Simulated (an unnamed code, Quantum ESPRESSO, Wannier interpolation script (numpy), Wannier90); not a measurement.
# W: intrinsic spin Hall effect, part 2 of 3

How well does W turn a charge current into a spin current?

Quantum ESPRESSO and Wannier90; PBE, plane waves, spinors with spin–orbit coupling; Wannier interpolation.

So far. Step 2 (SCF on spinors): The run, held to time reversal, converged; its Fermi energy lies at 22.66 eV on this program's zero.

### 7. Check of the interpolation

Level of this step: PBE plane-wave DFT on spinors with spin-orbit coupling, PseudoDojo norm-conserving fully relativistic potentials; Wannier interpolation (Wannier90).

Before any sum the model is held against the path.

Contents of w.win:

```
(the same file with)
geninterp = true
```

The run is started by

```
OMP_NUM_THREADS=1 postw90.x w > geninterp.out
```

The program printed:

```text
[excerpt: banners, tables of k-points and intermediate centres left out]
                                    SYSTEM
                                    ------
                              Lattice Vectors (Ang)
                    a_1    -1.582345   1.582345   1.582345
                    a_2     1.582345  -1.582345   1.582345
                    a_3     1.582345   1.582345  -1.582345
                   Unit Cell Volume:      15.84760  (Ang^3)
                        Reciprocal-Space Vectors (Ang^-1)
                    b_1     0.000000   1.985403   1.985403
                    b_2     1.985403   0.000000   1.985403
                    b_3     1.985403   1.985403   0.000000
 *----------------------------------------------------------------------------*
 |   Site       Fractional Coordinate          Cartesian Coordinate (Ang)     |
 +----------------------------------------------------------------------------+
 | w    1   0.00000   0.00000   0.00000   |    0.00000   0.00000   0.00000    |
 *----------------------------------------------------------------------------*
 *-------------------------------- POSTW90 -----------------------------------*
 |  Number of Wannier Functions               :                18             |
 |  Number of electrons per state             :                 1             |
 |  Scissor shift applied to conduction bands :             0.000             |
 |  Number of valence bands                   :       not defined             |
 |  Fermi energy (eV)                         :             0.000             |
 |  Output verbosity (1=low, 5=high)          :                 1             |
 |  Timing Level (1=low, 5=high)              :                 1             |
 |  Optimisation (0=memory, 3=speed)          :                 3             |
[... cut ...]
 |  Global interpolation k-points defined     :                 F             |
 *----------------------------------------------------------------------------*
 *----------------------------------------------------------------------------*
 *------------------------Generic Band Interpolation--------------------------*
 |  Compute Properties at given k-points      :                 T             |
 |  Calculate band gradients                  :                 F             |
 |  Write data into a single file             :                 T             |
 *----------------------------------------------------------------------------*
 *---------------------------------- K-MESH ----------------------------------*
 +----------------------------------------------------------------------------+
 |                    Distance to Nearest-Neighbour Shells                    |
 |                    ------------------------------------                    |
 |          Shell             Distance (Ang^-1)          Multiplicity         |
 |          -----             -----------------          ------------         |
 +----------------------------------------------------------------------------+
 | The b-vectors are chosen automatically                                     |
 | The following shells are used:                       1                     |
 +----------------------------------------------------------------------------+
 |                        Shell   # Nearest-Neighbours                        |
 |                        -----   --------------------                        |
 |                          1              12                                 |
 +----------------------------------------------------------------------------+
 | Completeness relation is fully satisfied [Eq. (B1), PRB 56, 12847 (1997)]  |
 +----------------------------------------------------------------------------+
 |                  b_k Vectors (Ang^-1) and Weights (Ang^2)                  |
 |                  ----------------------------------------                  |
 |            No.         b_k(x)      b_k(y)      b_k(z)        w_b           |
 |            ---        --------------------------------     --------        |
 +----------------------------------------------------------------------------+
 |                           b_k Directions (Ang^-1)                          |
 |                           -----------------------                          |
 |            No.           x           y           z                         |
 |            ---        --------------------------------                     |
 +----------------------------------------------------------------------------+
 Reading restart information from file w.chk :
 written on   at 19:28:19 ... done
 *---------------------------------------------------------------------------*
 |                      Generic Band Interpolation routines                  |
 *---------------------------------------------------------------------------*
 |                                All done.                                  |
 *---------------------------------------------------------------------------*
 All done: postw90 exiting
```

Wannier model against the run's bands. Electronic bands along the path, in eV, zero at the Fermi level; # counts the bands kept:

```csv
point,#3,#4,#5,#6,#7,#8,#9,#10
Γ,-1.52,-1.52,-1.52,-1.52,-1.01,-1.01,2.23,2.23
halfway,-2.97,-2.97,-0.91,-0.91,-0.39,-0.39,1.32,1.32
H,-5.94,-5.94,4.86,4.86,4.86,4.86,5.59,5.59
halfway,-3.81,-3.81,-0.87,-0.87,0.19,0.19,5.59,5.59
N,-3.68,-3.68,0.47,0.47,2.05,2.05,3.18,3.18
halfway,-2.66,-2.66,-2.05,-2.05,1.42,1.42,1.60,1.60
Γ,-1.52,-1.52,-1.52,-1.52,-1.01,-1.01,2.23,2.23
halfway,-3.12,-3.12,-3.01,-3.01,2.04,2.04,2.41,2.41
P,-2.93,-2.93,-2.93,-2.93,3.29,3.29,3.29,3.29
halfway,-3.51,-3.51,-3.48,-3.48,2.52,2.52,2.94,2.94
H,-5.94,-5.94,4.86,4.86,4.86,4.86,5.59,5.59
```

The same for DFT:

```
point     #3     #4     #5     #6     #7     #8    #9   #10
    Γ  -1.52  -1.52  -1.52  -1.52  -1.01  -1.01  2.23  2.23
    H  -5.94  -5.94   4.86   4.86   4.86   4.86  5.59  5.59
    N  -3.68  -3.68   0.47   0.47   2.05   2.05  3.07  3.07
    Γ  -1.52  -1.52  -1.52  -1.52  -1.01  -1.01  2.23  2.23
    P  -2.89  -2.89  -2.89  -2.89   3.24   3.24  3.24  3.24
    H  -5.94  -5.94   4.86   4.86   4.86   4.86  5.59  5.59
```

This step gave:

```yaml
miss_along_the_path_near_the_fermi_energy_r_m_s: 0.0158 eV
miss_along_the_path_near_the_fermi_energy_largest: 0.0608 eV
```

### 8. Sums over the zone

Now the model is summed over the zone. Several meshes show the convergence; the finer ones use the symmetry of the state to skip equivalent points.

A script takes Wannier90's subspace and gauge as they are, with no iterations of its own, and reads the exact spin matrices. Pairs of states closer than 0.02 eV are damped in the spin and orbital sums (the key broadening serves the optics alone). Meshes are rounded to multiples of the Wannier mesh, and the results are averaged over the point group, which imposes its zeros and equalities. The key l_leaves_out drops the listed p shells from the orbital operator. 

Contents of berry.in:

```
seed = w
model = wannier90
reduce_mesh = true
fermi_energy = 22.66284
temperature = 100
threads = 2
electrons = 6
meshes = 42 42 42  96 96 96  138 138 138
outer_window = 12.73 64.8
frozen_window = 12.73 25.66
l_leaves_out = 2  # p shells of the metals
broadening = 0.1
```

The run is started by

```
python berry.py berry.in
```

The program printed:

```text
Wannier interpolation of Berry-phase quantities

 bands 38, functions 18, k-points 216 (6 6 6), neighbours 12
 states in the outer window: 30 to 36; frozen: 4 to 12
 subspace: Omega_I = 16.6948 A^2 [...]; least singular value of the projections 4.18e-02; [...]; share on the trial orbitals 0.9707
 total spread 28.5361 A^2
   n      centre (A)                     spread (A^2)
   1    0.0000    0.0000    0.0000     2.1018
   2    0.0000    0.0000    0.0000     2.1018
   3    0.0000    0.0000    0.0000     2.2661
   4    0.0000    0.0000    0.0000     2.2661
   5    0.0000    0.0000    0.0000     2.2662
   6    0.0000    0.0000    0.0000     2.2662
[...]
sums are averaged over 96 operations of the point group (48 with time reversal)
 Fermi level of the model for 6 electrons at 100 K: 22.5879 eV (-75 meV from the typed one)
 model ready after 6 s

 anomalous Hall conductivity at the Fermi level (S/cm)
   mesh            T = 0: yz          zx          xy    |  T: yz          zx          xy       seconds   points summed
   42   42   42          0.0         0.0         0.0  |         0.0         0.0         0.0      16.8     74088
   96   96   96          0.0         0.0         0.0  |         0.0         0.0         0.0       7.2     31320
  138  138  138          0.0         0.0         0.0  |         0.0         0.0         0.0      17.8     78624
 mesh 42 42 42: spin Hall z:xy x:yz y:zx    -807.9    -807.9    -807.9; orbital    4568.0    4568.0    4568.0; Nernst   0.000   0.000   0.000
 mesh 96 96 96: spin Hall z:xy x:yz y:zx    -812.0    -812.0    -812.0; orbital    4565.1    4565.1    4565.1; Nernst   0.000   0.000   0.000
 mesh 138 138 138: spin Hall z:xy x:yz y:zx    -809.5    -809.5    -809.5; orbital    4565.7    4565.7    4565.7; Nernst   0.000   0.000   0.000
 largest part removed by the averaging on the shifted mesh 42 42 42 (noise of model and mesh): ahc 0, shc 2, ohc 21

 at the Fermi level, T = 100 K: states below 6.000, density of states 0.365 /eV a cell
[...]
plasma energies xx yy zz (eV):    6.841    6.841    6.841
[...]
spin Hall conductivity ((hbar/e) S/cm); rows current, columns field
   x         0.0        0.0        0.0
             0.0        0.0     -809.5
             0.0      809.5        0.0
   y         0.0        0.0      809.5
             0.0        0.0        0.0
          -809.5        0.0        0.0
   z         0.0     -809.5        0.0
           809.5        0.0        0.0
             0.0        0.0        0.0
 orbital (atom-centred) Hall conductivity ((hbar/e) S/cm); rows current, columns field
   x         0.0        0.0        0.0
             0.0        0.0     4565.7
             0.0    -4565.7        0.0
   y         0.0        0.0    -4565.7
             0.0        0.0        0.0
          4565.7        0.0        0.0
   z         0.0     4565.7        0.0
         -4565.7        0.0        0.0
             0.0        0.0        0.0
[...]
done after 47 s
```

Run time: 48 s. Hardware: 2 threads; peak memory 0.33 GiB; 93 s of CPU time.

Counting electrons on the dense mesh moves the Fermi energy by -75 meV from the typed one; the mesh and smearing of the self-consistent run and the miss of the model all enter. All sums of the script use the moved value.

The model follows the run's bands within 1.5 eV of the Fermi energy to 16 meV r.m.s. and 61 meV at worst, inside the 50 and 400 meV that were set as limits.

On the meshes from coarse to fine the spin Hall component z:xy at 100 K reads -808, -812 and -810 (hbar/e) S/cm. The last step changes it by under 1 %, so at the Fermi energy the sum has settled for this model.

T = 100 K, mesh [138, 138, 138]. Table of spin Hall conductivity, z:xy = x:yz = y:zx by shift of the Fermi energy, zero at the neutral filling:

```
shift of the Fermi energy (eV)  spin Hall conductivity, z:xy = x:yz = y:zx ((hbar/e) S/cm)
                         -1.50                                                        -568
                         -1.35                                                        -776
                         -1.20                                                        -911
                         -1.05                                                       -1010
                         -0.95                                                       -1069
                         -0.80                                                       -1103
                         -0.65                                                       -1051
                         -0.50                                                        -998
                         -0.35                                                        -943
                         -0.20                                                        -886
                         -0.05                                                        -829
                          0.00                                                        -810
                          0.05                                                        -793
                          0.20                                                        -738
                          0.35                                                        -650
                          0.50                                                        -565
                          0.65                                                        -497
                          0.80                                                        -441
                          0.95                                                        -401
                          1.05                                                        -376
                          1.20                                                        -349
                          1.35                                                        -325
                          1.50                                                        -295
```

The orbital current is built from atom-centred L of d and f shells and p of p-block atoms; its size, and at times its sign, hang on that choice and on the model.

T = 100 K, mesh [138, 138, 138]. The orbital Hall conductivity, z:xy = x:yz = y:zx by shift of the Fermi energy, zero at the neutral filling:

shift of the Fermi energy (eV), orbital Hall conductivity, z:xy = x:yz = y:zx ((hbar/e) S/cm) and a bar from the least value:
```
    -1.50       4520 #########################
    -1.35       4542 ##########################
    -1.20       4550 ###########################
    -1.05       4561 ###########################
    -0.95       4569 ############################
    -0.80       4587 #############################
    -0.65       4605 ##############################
    -0.50       4613 ##############################
    -0.35       4609 ##############################
    -0.20       4595 #############################
    -0.05       4574 ############################
     0.00       4566 ###########################
     0.05       4556 ###########################
     0.20       4525 #########################
     0.35       4488 #######################
     0.50       4443 #####################
     0.65       4386 ##################
     0.80       4326 ##############
     0.95       4264 ###########
     1.05       4225 #########
     1.20       4166 ######
     1.35       4110 ###
     1.50       4063
```

Lorentzian half width 0.1 eV; sound only where both levels lie in the frozen window. The interband conductivity, Re xx = Re yy = Re zz by photon energy:

```
photon energy (eV)  interband conductivity, Re xx = Re yy = Re zz (S/cm)
             0.000                                                   588
             0.200                                                   721
             0.400                                                  1432
             0.600                                                  1772
             0.800                                                  2998
             1.000                                                  3942
             1.200                                                  4042
             1.400                                                  4297
             1.600                                                  5217
             1.800                                                  6337
             2.000                                                  7055
             2.200                                                  7514
             2.400                                                  7779
             2.600                                                  7882
             2.800                                                  8220
             3.000                                                  8726
             3.200                                                  9339
             3.400                                                  9706
             3.600                                                  9788
             3.800                                                  9830
             4.000                                                  9890
             4.200                                                 10230
             4.400                                                 10862
             4.600                                                 11573
             4.800                                                 12877
             5.000                                                 15253
             5.200                                                 18211
             5.400                                                 19278
             5.600                                                 16340
             5.800                                                 13357
             6.000                                                 11003
```

[end of part 2 of 3]

[Logs and program files are shortened in this print: banners, set-up blocks, solver, clock and traceback lines can be left out without a mark of their own.]

[Logs are printed without paths, hosts, clocks, repeated set-up lines and the standing remarks that a program may print on its own settings, such as how far it seeks lower states.]

[Hosts, paths, dates, database ids (printed as entryN), source tags and the programs' standing remarks are cut or masked in the printed files.]

[Where a cell is said to come from a database of computed structures, the database is the Materials Project.]

[Lattice constants of own cells that a recipe calls measured were typed without a cited source.]

[This study's Quantum ESPRESSO runs used version 7.5.]
